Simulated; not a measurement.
# F_N in GaN (P6_3mc), charge +2

How does the lattice of GaN (P6_3mc) respond to F_N at charge +2, and which states lie at the filling edge? The model is a cell of 72 host atoms with 1 N taken out and 1 F put in.

Program: an electronic-structure code. Level of theory: plane-wave PAW DFT, r2SCAN; relaxation and single points of a defect supercell at fixed charge in a uniform background. Results are calculated unless marked as measured.

## 1. Set-up

The cell holds 72 atoms: 36 Ga, 35 N and 1 F. Cell: a = 9.550 Å, b = 9.550 Å, c = 10.368 Å, α = 90.0°, β = 90.0°, γ = 120.0°. It derives from GaN (space group P6_3mc). Nearest the centre at fractional (0.556, 0.444, 0.438): F35 at 0.00 Å, Ga26 at 1.95 Å, Ga58 at 1.95 Å, Ga34 at 1.95 Å, Ga33 at 1.95 Å, N28 at 3.18 Å, N32 at 3.18 Å, N60 at 3.18 Å. The cell carries charge +2.

Coordinates:

```xyz
72
Lattice="9.5498 0.0000 0.0000 -4.7749 8.2704 0.0000 0.0000 0.0000 10.3677" Properties=species:S:1:pos:R:3 pbc="T T T"
Ga    1.5916    0.9189    2.5873
Ga    0.0000    1.8379    5.1792
N     1.5916    0.9189    4.5405
N     0.0000    1.8379    1.9486
Ga    1.5916    0.9189    7.7711
Ga    0.0000    1.8379   10.3630
N     1.5916    0.9189    9.7243
N     0.0000    1.8379    7.1324
Ga    0.0000    3.6757    2.5873
Ga   -1.5916    4.5947    5.1792
N     0.0000    3.6757    4.5405
N    -1.5916    4.5947    1.9486
Ga    0.0000    3.6757    7.7711
Ga   -1.5916    4.5947   10.3630
N     0.0000    3.6757    9.7243
N    -1.5916    4.5947    7.1324
Ga   -1.5916    6.4325    2.5873
Ga   -3.1833    7.3515    5.1792
N    -1.5916    6.4325    4.5405
N    -3.1833    7.3515    1.9486
Ga   -1.5916    6.4325    7.7711
Ga   -3.1833    7.3515   10.3630
N    -1.5916    6.4325    9.7243
N    -3.1833    7.3515    7.1324
Ga    4.7749    0.9189    2.5873
Ga    3.1833    1.8379    5.1792
N     4.7749    0.9189    4.5405
N     3.1833    1.8379    1.9486
Ga    4.7749    0.9189    7.7711
Ga    3.1833    1.8379   10.3630
N     4.7749    0.9189    9.7243
N     3.1833    1.8379    7.1324
Ga    3.1833    3.6757    2.5873
Ga    1.5916    4.5947    5.1792
F     3.1833    3.6757    4.5405
N     1.5916    4.5947    1.9486
Ga    3.1833    3.6757    7.7711
Ga    1.5916    4.5947   10.3630
N     3.1833    3.6757    9.7243
N     1.5916    4.5947    7.1324
Ga    1.5916    6.4325    2.5873
Ga    0.0000    7.3515    5.1792
N     1.5916    6.4325    4.5405
N     0.0000    7.3515    1.9486
Ga    1.5916    6.4325    7.7711
Ga    0.0000    7.3515   10.3630
N     1.5916    6.4325    9.7243
N     0.0000    7.3515    7.1324
Ga    7.9582    0.9189    2.5873
Ga    6.3665    1.8379    5.1792
N     7.9582    0.9189    4.5405
N     6.3665    1.8379    1.9486
Ga    7.9582    0.9189    7.7711
Ga    6.3665    1.8379   10.3630
N     7.9582    0.9189    9.7243
N     6.3665    1.8379    7.1324
Ga    6.3665    3.6757    2.5873
Ga    4.7749    4.5947    5.1792
N     6.3665    3.6757    4.5405
N     4.7749    4.5947    1.9486
Ga    6.3665    3.6757    7.7711
Ga    4.7749    4.5947   10.3630
N     6.3665    3.6757    9.7243
N     4.7749    4.5947    7.1324
Ga    4.7749    6.4325    2.5873
Ga    3.1833    7.3515    5.1792
N     4.7749    6.4325    4.5405
N     3.1833    7.3515    1.9486
Ga    4.7749    6.4325    7.7711
Ga    3.1833    7.3515   10.3630
N     4.7749    6.4325    9.7243
N     3.1833    7.3515    7.1324
```

Screening for the image-charge correction: ε∞ = (5.83, 5.83, 6.02), ε0 = (10.10, 10.10, 11.19), computed on the host (DFPT, PBEsol, on the r2SCAN cell), and a cell off the functional's own equilibrium shifts the ionic part.

The cell's shortest repeat is 9.5 Å.

## 2. Relaxation, r2SCAN

Random displacements of about 0.05 Å break the site symmetry at the start, so that the relaxation can reach a distorted minimum if there is one. Forces are taken at one point at (¼, ¼, ¼). The cell holds 2 electrons fewer than the neutral one, with a uniform background that keeps it neutral on the whole.

The input, qp2.relax/input.yaml:

```yaml
crystal:
  lattice:
    - [3.18327254, 0.0, 0.0]
    - [-1.59163627, 2.75679489, 0.0]
    - [0.0, 0.0, 5.18383161]
  atoms:
    - { symbol: Ga, position: [0.66666667, 0.33333333, 0.49910624] }
    - { symbol: Ga, position: [0.33333333, 0.66666667, 0.99910624] }
    - { symbol: "N", position: [0.66666667, 0.33333333, 0.87589376] }
    - { symbol: "N", position: [0.33333333, 0.66666667, 0.37589376] }
  supercell: [3, 3, 2]
  defects: [{ substitution: { at: 34, symbol: F } }]
total_charge: 2
basis:
  ecutwfc: 500
  xc_grid: 2
hamiltonian:
  xc: r2scan
  pseudopotentials: { kind: paw, paw: { folder: soft_1 } }
kpoints:
  mp_grid: { grid: [1, 1, 1], shift: [0.25, 0.25, 0.25] }
scf:
  occupations: { method: fixed }
  max_iter: 100
output:
  forces: true
  charged_corrections: { epsilon: [5.83, 5.83, 6.02], static_epsilon: [10.1, 10.1, 11.19] }
relax:
  f_tol: 0.02
  max_steps: 80
  random_displacement: { amplitude: 0.05, seed: 9212 }
checkpoint:
  write: "../qp2.relax.run"
  compress: false
  write_wavefunctions: true
  write_every: 100000
```

Run with:

```console
> dft run input.yaml --threads 4 --pin off --max-ram 15073MiB --backend cpu --events-out ev --progress --plain --runs-dir out
```

Numbers of over 12 decimals in the logs are rounded to 6 here.

What it wrote:

```text
[... repeated set-up lines and file paths are left out, and long positions are rounded to six places ...]
Engine: dft, aarch64-unknown-linux-gnu
Pseudopotentials: kind: paw
Pseudopotential: Ga, paw, valence charge 13, recommended cutoff 500 eV (meta_gga), soft_1/Ga.paw
Pseudopotential: N, paw, valence charge 5, recommended cutoff 500 eV (meta_gga), soft_1/N.paw
Pseudopotential: F, paw, valence charge 7, recommended cutoff 500 eV (meta_gga), soft_1/F.paw
Functional definition: r2SCAN
  parameter k0 = 0.174
  parameter k1 = 0.065
  parameter a1 = 4.9479
  exchange = r2scan_x(k0 = k0, k1 = k1, a1 = a1)
  correlation = r2scan_c
Crystal: 72 atoms, lattice volume = 818.845 Å³
Basis set: ecut = 500 eV, 20899 PW (Γ), exchange–correlation on 144×144×160 points (8 copies of the dense FFT grid, shifted against one another)
Bands: 396, of which v1, the nominal top of the filled ones, is band 324 counted from 1 (323 counted from 0)
Symmetry: 1 space group operations
k-points: 1
Non-local potential: Ga, projectors of the file, l = 0: 2, l = 1: 2, l = 2: 3, l = 3: 1
Non-local potential: N, projectors of the file, l = 0: 2, l = 1: 2, l = 2: 1
Non-local potential: F, projectors of the file, l = 0: 2, l = 1: 2, l = 2: 1
PAW form: soft (Blöchl's): semilocal exchange-correlation on the pseudo side does not see the compensation charge
PAW frozen core: Ga, regenerated for the run's functional (the file was generated under x = pbe(κ = 0.804, μ = 0.219515), c = pbe(β = 0.066725))
PAW frozen core: N, regenerated for the run's functional (the file was generated under x = pbe(κ = 0.804, μ = 0.219515), c = pbe(β = 0.066725))
PAW frozen core: F, regenerated for the run's functional (the file was generated under x = pbe(κ = 0.804, μ = 0.219515), c = pbe(β = 0.066725))
PAW one-centre angular grid: Ga, 590 points (default); XC on 160 Gauss nodes
PAW one-centre angular grid: N, 302 points (default); XC on 160 Gauss nodes
PAW one-centre angular grid: F, 302 points (default); XC on 160 Gauss nodes
Initial density: superposition of atomic densities (chi_scale 0.1, normalization cell, long waves kept (reshape's long-wave potential 0.56 eV rms))
Initial wavefunctions: pseudopotential atomic-orbital guess
Functional: x = r2scan, c = r2scan; τ floored in thin density (d = 2e-4 eV/Å³)
SCF iter   1: F=—  HF=-150837.230552 eV  |F-HF|=—  |Δ(HF+E_count)|=         —  Δρ=1.53e-1  dr2=1.99e2  dr2_τ=1.21e1  ethr=3.10e-3  ⟨swp⟩=4.0  Hψ=1035  notcnv=0  defer=68
preconditioner: auto → Resta (q_TF=auto, 2.624 Å⁻¹)  ε∞=4.3  [insulator: Δε(μ)=1.551 eV  Ē_g=18.199 eV  n_scr=236 (ndim 8)  ℏωp=33.0 eV  f_vac=0.000  ε∞_Penn≈4.3]
SCF iter   2: F=—  HF=-150796.694799 eV  |F-HF|=—  |Δ(HF+E_count)|=    4.05e1  Δρ=6.99e-2  dr2=2.54e1  dr2_τ=3.08e0  ethr=3.10e-3  ⟨swp⟩=4.0  Hψ=876  notcnv=0  defer=70
SCF iter   3: F=—  HF=-150793.893823 eV  |F-HF|=—  |Δ(HF+E_count)|=    2.80e0  Δρ=2.98e-2  dr2=6.21e0  dr2_τ=2.13e-1  ethr=3.10e-3  ⟨swp⟩=4.0  Hψ=764  notcnv=0  defer=70
SCF iter   4: F=—  HF=-150793.286558 eV  |F-HF|=—  |Δ(HF+E_count)|=   6.07e-1  Δρ=6.62e-3  dr2=4.70e-1  dr2_τ=4.56e-2  ethr=9.59e-4  ⟨swp⟩=4.0  Hψ=727  notcnv=0  defer=70
SCF iter   5: F=—  HF=-150793.318200 eV  |F-HF|=—  |Δ(HF+E_count)|=   3.16e-2  Δρ=3.36e-3  dr2=5.94e-2  dr2_τ=2.80e-3  ethr=7.26e-5  ⟨swp⟩=5.0  Hψ=658  notcnv=0  defer=70
SCF iter   6: F=—  HF=-150793.342865 eV  |F-HF|=—  |Δ(HF+E_count)|=   2.47e-2  Δρ=1.16e-3  dr2=7.65e-3  dr2_τ=4.65e-4  ethr=9.17e-6  ⟨swp⟩=3.0  Hψ=759  notcnv=0  defer=70
SCF iter   7: F=—  HF=-150793.335228 eV  |F-HF|=—  |Δ(HF+E_count)|=   7.64e-3  Δρ=3.89e-4  dr2=8.94e-4  dr2_τ=6.54e-5  ethr=1.18e-6  ⟨swp⟩=4.0  Hψ=655  notcnv=0  defer=70
SCF iter   8: F=—  HF=-150793.335483 eV  |F-HF|=—  |Δ(HF+E_count)|=   2.55e-4  Δρ=1.20e-4  dr2=9.79e-5  dr2_τ=1.15e-5  ethr=1.38e-7  ⟨swp⟩=2.0  Hψ=654  notcnv=0  defer=70
SCF iter   9: F=—  HF=-150793.335514 eV  |F-HF|=—  |Δ(HF+E_count)|=   3.12e-5  Δρ=4.95e-5  dr2=1.94e-5  dr2_τ=2.76e-6  ethr=1.51e-8  ⟨swp⟩=2.0  Hψ=652  notcnv=0  defer=70
SCF iter  10: F=-150793.335512 eV  HF=-150793.335513 eV  |F-HF|=1.18e-6  |Δ(HF+E_count)|=   1.70e-6  Δρ=1.74e-5  dr2=2.26e-6  dr2_τ=3.59e-7  ethr=1.54e-9  ⟨swp⟩=4.0  Hψ=1100  notcnv=0
SCF 1 converged in 10 iterations: F = -150793.335512 eV  dr2 = 2.26e-6
  greatest PAW one-centre occupation: 0.995 electrons in one spin orbital (limit 2), on the Ga atom at site 33 (counted from 0), in its partial waves of l = 2
relax step   1: F+E_penalty+E_count = -150793.33551158 eV  Δ(F+E_penalty+E_count) = +0.000e0 eV  max|allowed force component| = 4.219e0 eV/Å  Δτ_max = 0.0000 Å  (10 SCF iters, dr2 threshold 1.00e-5 eV, accepted)
[... the SCF cycles and remarks between the steps are left out from here to the last step ...]
relax step   2: F+E_penalty+E_count = -150796.04207611 eV  Δ(F+E_penalty+E_count) = -2.707e0 eV  max|allowed force component| = 1.851e0 eV/Å  Δτ_max = 0.1473 Å  (7 SCF iters, dr2 threshold 1.00e-4 eV, accepted)
relax step   3: F+E_penalty+E_count = -150796.85821077 eV  Δ(F+E_penalty+E_count) = -8.161e-1 eV  max|allowed force component| = 1.634e-1 eV/Å  Δτ_max = 0.1298 Å  (6 SCF iters, dr2 threshold 1.00e-4 eV, accepted)
relax step   4: F+E_penalty+E_count = -150796.86767234 eV  Δ(F+E_penalty+E_count) = -9.462e-3 eV  max|allowed force component| = 8.052e-2 eV/Å  Δτ_max = 0.0198 Å  (6 SCF iters, dr2 threshold 1.67e-6 eV, accepted)
relax step   5: F+E_penalty+E_count = -150796.86853302 eV  Δ(F+E_penalty+E_count) = -8.607e-4 eV  max|allowed force component| = 5.100e-2 eV/Å  Δτ_max = 0.0082 Å  (5 SCF iters, dr2 threshold 4.05e-7 eV, accepted)
relax step   6: F+E_penalty+E_count = -150796.86925677 eV  Δ(F+E_penalty+E_count) = -7.238e-4 eV  max|allowed force component| = 2.754e-2 eV/Å  Δτ_max = 0.0122 Å  (5 SCF iters, dr2 threshold 6.31e-7 eV, accepted)
relax step   7: F+E_penalty+E_count = -150796.86942236 eV  Δ(F+E_penalty+E_count) = -1.656e-4 eV  max|allowed force component| = 2.856e-2 eV/Å  Δτ_max = 0.0088 Å  (6 SCF iters, accepted)
relax step   8: F+E_penalty+E_count = -150796.86917351 eV  Δ(F+E_penalty+E_count) = +2.489e-4 eV  max|allowed force component| = 1.310e-2 eV/Å  Δτ_max = 0.0078 Å  (6 SCF iters, rejected (line search))
SCF iter   1: F=—  HF=-150796.868148 eV  |F-HF|=—  |Δ(HF+E_count)|=         —  Δρ=6.42e-4  dr2=1.12e-3  dr2_τ=3.26e-3  ethr=1.97e-6  ⟨swp⟩=4.0  Hψ=895  notcnv=0  defer=70
SCF iter   2: F=—  HF=-150796.869035 eV  |F-HF|=—  |Δ(HF+E_count)|=   8.87e-4  Δρ=3.24e-4  dr2=2.82e-4  dr2_τ=5.56e-6  ethr=1.73e-7  ⟨swp⟩=2.0  Hψ=758  notcnv=0  defer=70
SCF iter   3: F=—  HF=-150796.869037 eV  |F-HF|=—  |Δ(HF+E_count)|=   1.69e-6  Δρ=3.76e-5  dr2=8.86e-6  dr2_τ=7.66e-7  ethr=4.35e-8  ⟨swp⟩=2.0  Hψ=652  notcnv=0  defer=68
SCF iter   4: F=—  HF=-150796.869557 eV  |F-HF|=—  |Δ(HF+E_count)|=   5.20e-4  Δρ=1.60e-5  dr2=1.82e-6  dr2_τ=1.51e-7  ethr=1.37e-9  ⟨swp⟩=2.0  Hψ=652  notcnv=0  defer=68
SCF iter   5: F=—  HF=-150796.869557 eV  |F-HF|=—  |Δ(HF+E_count)|=   9.51e-8  Δρ=6.57e-6  dr2=3.21e-7  dr2_τ=2.29e-8  ethr=2.82e-10  ⟨swp⟩=2.0  Hψ=652  notcnv=0  defer=68
SCF iter   6: F=-150796.869557 eV  HF=-150796.869557 eV  |F-HF|=1.67e-8  |Δ(HF+E_count)|=   5.69e-8  Δρ=2.10e-6  dr2=2.55e-8  dr2_τ=1.14e-9  ethr=1.54e-11  ⟨swp⟩=4.0  Hψ=1292  notcnv=0
SCF 9 converged in 6 iterations: F = -150796.869557 eV  dr2 = 2.55e-8
relax step   9: F+E_penalty+E_count = -150796.86955689 eV  Δ(F+E_penalty+E_count) = -1.345e-4 eV  max|allowed force component| = 3.188e-3 eV/Å  Δτ_max = 0.0038 Å  (6 SCF iters, accepted)
NSCF: frozen V_eff on 1 k-points
the band table was solved once a step of the walk had ended and its energy, with any forces and stress, was formed, with the checks that follow a solve (1496 applications of the Hamiltonian). They found nothing against the state; [...]
iter 1 solved again at ethr=3.94e-12 eV; its pass at ethr=3.10e-3 eV (dr2=2.55e-8 eV) is discarded
SCF iter   1: F=—  HF=-150796.869557 eV  |F-HF|=—  |Δ(HF+E_count)|=         —  Δρ=2.10e-6  dr2=2.55e-8  dr2_τ=1.14e-9  ethr=3.94e-12  ⟨swp⟩=3.0  Hψ=1431  notcnv=0
SCF iter   2: F=-150796.869557 eV  HF=-150796.869557 eV  |F-HF|=8.73e-9  |Δ(HF+E_count)|=   1.50e-8  Δρ=1.29e-6  dr2=9.82e-9  dr2_τ=2.94e-10  ethr=3.93e-12  ⟨swp⟩=3.0  Hψ=1029  notcnv=0
SCF 10 converged in 2 iterations: F = -150796.869557 eV  dr2 = 9.82e-9
NSCF: frozen V_eff on 1 k-points
the band table was solved once a step of the walk had ended and its energy, with any forces and stress, was formed, with the checks that follow a solve (1109 applications of the Hamiltonian). They found nothing against the state; [...]
SCF converged after 2 iterations
Free energy (F): -150796.869557 eV
Harris-Foulkes:  -150796.869557 eV  (|F-HF|=8.73e-9)
Internal energy: -150796.869557 eV  (E = F + TS)
E sigma→0 (E₀):  -150796.869557 eV
Fermi energy:    9.138246 eV
--- Per-component energies (eV) ---
  E_band       = -596.308127
  E_kinetic    = 8701.680862
  E_local      = -51420.800828  (includes V_loc(G=0)·N_el)
  E_nonlocal   = -1862.043857
  E_hartree    = 32537.760441
  E_xc         = -4170.302111
  E_vxc        = -5043.462512  (∫ρ·V_xc dr)
  E_paw        = -77163.670630  (= ΣΔE_a)
  E_vpaw       = -16323.557874  (= ΣTr[D̂ρ^β])
  E_aug_tail   = 0.001188  (compensation charges beyond the density's cutoff)
  E_vtau       = 276.354404  (kinetic-family band-sum trace: ∫τ·v_τ [+ j·A + Jᵃ·Aᵃ] dr)
  E_ewald      = -57394.918109
  E_core_change = -24.576512  (= ΣΔE_core)
  E_smearing   = -0.000000  (= −TS)
  E_closure    = 0.000000  (closes the sum)
  E_deformation_potential = 36.139268  (in the stress; not in F)
  Σ components = -150796.869557   (vs F -150796.869557, Δ=0.00e0)
--- Forces (eV/Å), atoms counted from 1 ---
  atom   1  Ga    -0.00053707     0.00013468     0.00071030
  atom   2  Ga     0.00027594    -0.00013944     0.00098518
  [... 23 atoms left out ...]
  atom  26  Ga     0.00098754    -0.00035275     0.00204065
  [... 1 atom left out ...]
  atom  28  N     -0.00009153     0.00133970    -0.00102595
  [... 3 atoms left out ...]
  atom  32  N      0.00033587     0.00017863    -0.00019461
  atom  33  Ga     0.00056621    -0.00012193     0.00089061
  atom  34  Ga     0.00319608    -0.00181788     0.00178825
  atom  35  F     -0.00253791     0.00164426     0.00037522
  atom  36  N     -0.00000833     0.00007005    -0.00164846
  [... 21 atoms left out ...]
  atom  58  Ga     0.00062849     0.00009940     0.00220400
  [... 1 atom left out ...]
  atom  60  N     -0.00071097    -0.00009304    -0.00106095
  [... 3 atoms left out ...]
  atom  64  N      0.00012003    -0.00055206    -0.00067303
  [... 8 atoms left out ...]
  max |Σ_I F_I| component: 5.40e-3 eV/Å
--- Charged-cell corrections in eV (Makov–Payne, q = +2.000 e, ε = [10.100, 10.100, 11.190]) ---
  F (periodic)     = -150796.869557  (uncorrected; the corrections below are reported, never added to it)
  E_corr1          = +0.839508  (monopole, q²α_M/2ε̄L, of the cell on which ε is isotropic)
  F Makov-Payne    = -150796.030049  (F + E_corr1; no measured alignment; for a localised charge, not one spread in a band: unchecked)
  no potential alignment in this run, which stands beside a crystal: run the host's input off dft write-host-input, and read the two finished runs by dft place-levels (neither reads a slab, a wire or a sheet, whose cell leaves a vacuum)
--- Band table (eV) ---
  k-point 0: bands = ["-16.9558", "-7.1939", "-7.0243", "-6.9965", [... 388 left out ...] "18.5010", "18.5337", "18.6359", "18.8934"]
--- Relaxed structure (9 steps of the walk, 8 accepted, 0 SCFs on fresh bases) ---
  F+E_penalty+E_count = -150796.86955689 eV   max|allowed force component| = 3.188e-3 eV/Å
  atoms:
    - { symbol: Ga, position: [0.221065, 0.110078, 0.247663] }
    - { symbol: Ga, position: [0.109529, 0.221276, 0.501069] }
    [... 23 atoms left out ...]
    - { symbol: Ga, position: [0.430946, 0.195011, 0.507298] }
    [... 1 atom left out ...]
    - { symbol: N, position: [0.444029, 0.220112, 0.187844] }
    [... 3 atoms left out ...]
    - { symbol: N, position: [0.444944, 0.221942, 0.688506] }
    - { symbol: Ga, position: [0.556197, 0.443965, 0.219667] }
    - { symbol: Ga, position: [0.430825, 0.569381, 0.507625] }
    - { symbol: F, position: [0.556333, 0.443832, 0.440722] }
    - { symbol: N, position: [0.444292, 0.555830, 0.187926] }
    [... 21 atoms left out ...]
    - { symbol: Ga, position: [0.805179, 0.569243, 0.507317] }
    [... 1 atom left out ...]
    - { symbol: N, position: [0.780048, 0.556133, 0.187865] }
    [... 3 atoms left out ...]
    - { symbol: N, position: [0.778285, 0.555256, 0.688528] }
    [... 8 atoms left out ...]
```

Wall time 4.8 min (4 threads of Arm Neoverse V1, shared host); peak memory 2.8 GiB; 19 min of CPU time.

The steps of the relaxation:

```csv
step,energy less that of the first step (eV),largest force component (eV/Å)
1,0.0000,4.2187
2,-2.7066,1.8505
3,-3.5227,0.1634
4,-3.5322,0.0805
5,-3.5330,0.0510
6,-3.5337,0.0275
7,-3.5339,0.0286
8,-3.5337,0.0131
9,-3.5340,0.0032
```

Relaxation step 8 was tried and not accepted.

The atoms that moved most (Å, from the sites as typed, ahead of the random displacement, the mean shift of all atoms taken out):

```csv
atom,dx,dy,dz,length
Ga33,0.004,-0.002,-0.308,0.308
Ga34,-0.201,0.116,0.086,0.247
Ga58,0.192,0.115,0.083,0.238
Ga26,-0.004,-0.223,0.082,0.238
Ga38,-0.023,0.013,-0.034,0.043
Ga30,-0.003,-0.023,-0.034,0.042
Ga62,0.019,0.015,-0.034,0.042
F35,0.006,-0.003,0.031,0.032
```

The largest force component ends at 0.0032 eV/Å, within the tolerance of 0.02 eV/Å. The energy fell by 3.53 eV, counted from the randomly displaced start.

Neighbours of F35 at the end:

```csv
atom,distance (Å)
Ga26,2.171
Ga58,2.171
Ga34,2.189
Ga33,2.292
N32,3.157
N64,3.158
N40,3.161
N59,3.170
N27,3.170
N3,3.180
N67,3.180
N11,3.187
N43,3.187
Ga37,3.206
N60,3.209
N28,3.209
```

(Part 1 of 2 ends here.)

[Logs are printed without paths, hosts, clocks, repeated set-up lines and the standing remarks that a program may print on its own settings, such as how far it seeks lower states.]

[Hosts, paths, dates, database ids (printed as entryN), source tags and the programs' standing remarks are cut or masked in the printed files.]

[A defect's name tells the site on which it was built; relaxed atoms can leave that site.]

[For some hosts the program warned that the k-mesh of the response run may be too coarse for force constants and the static dielectric constant; such warnings are not shown here.]
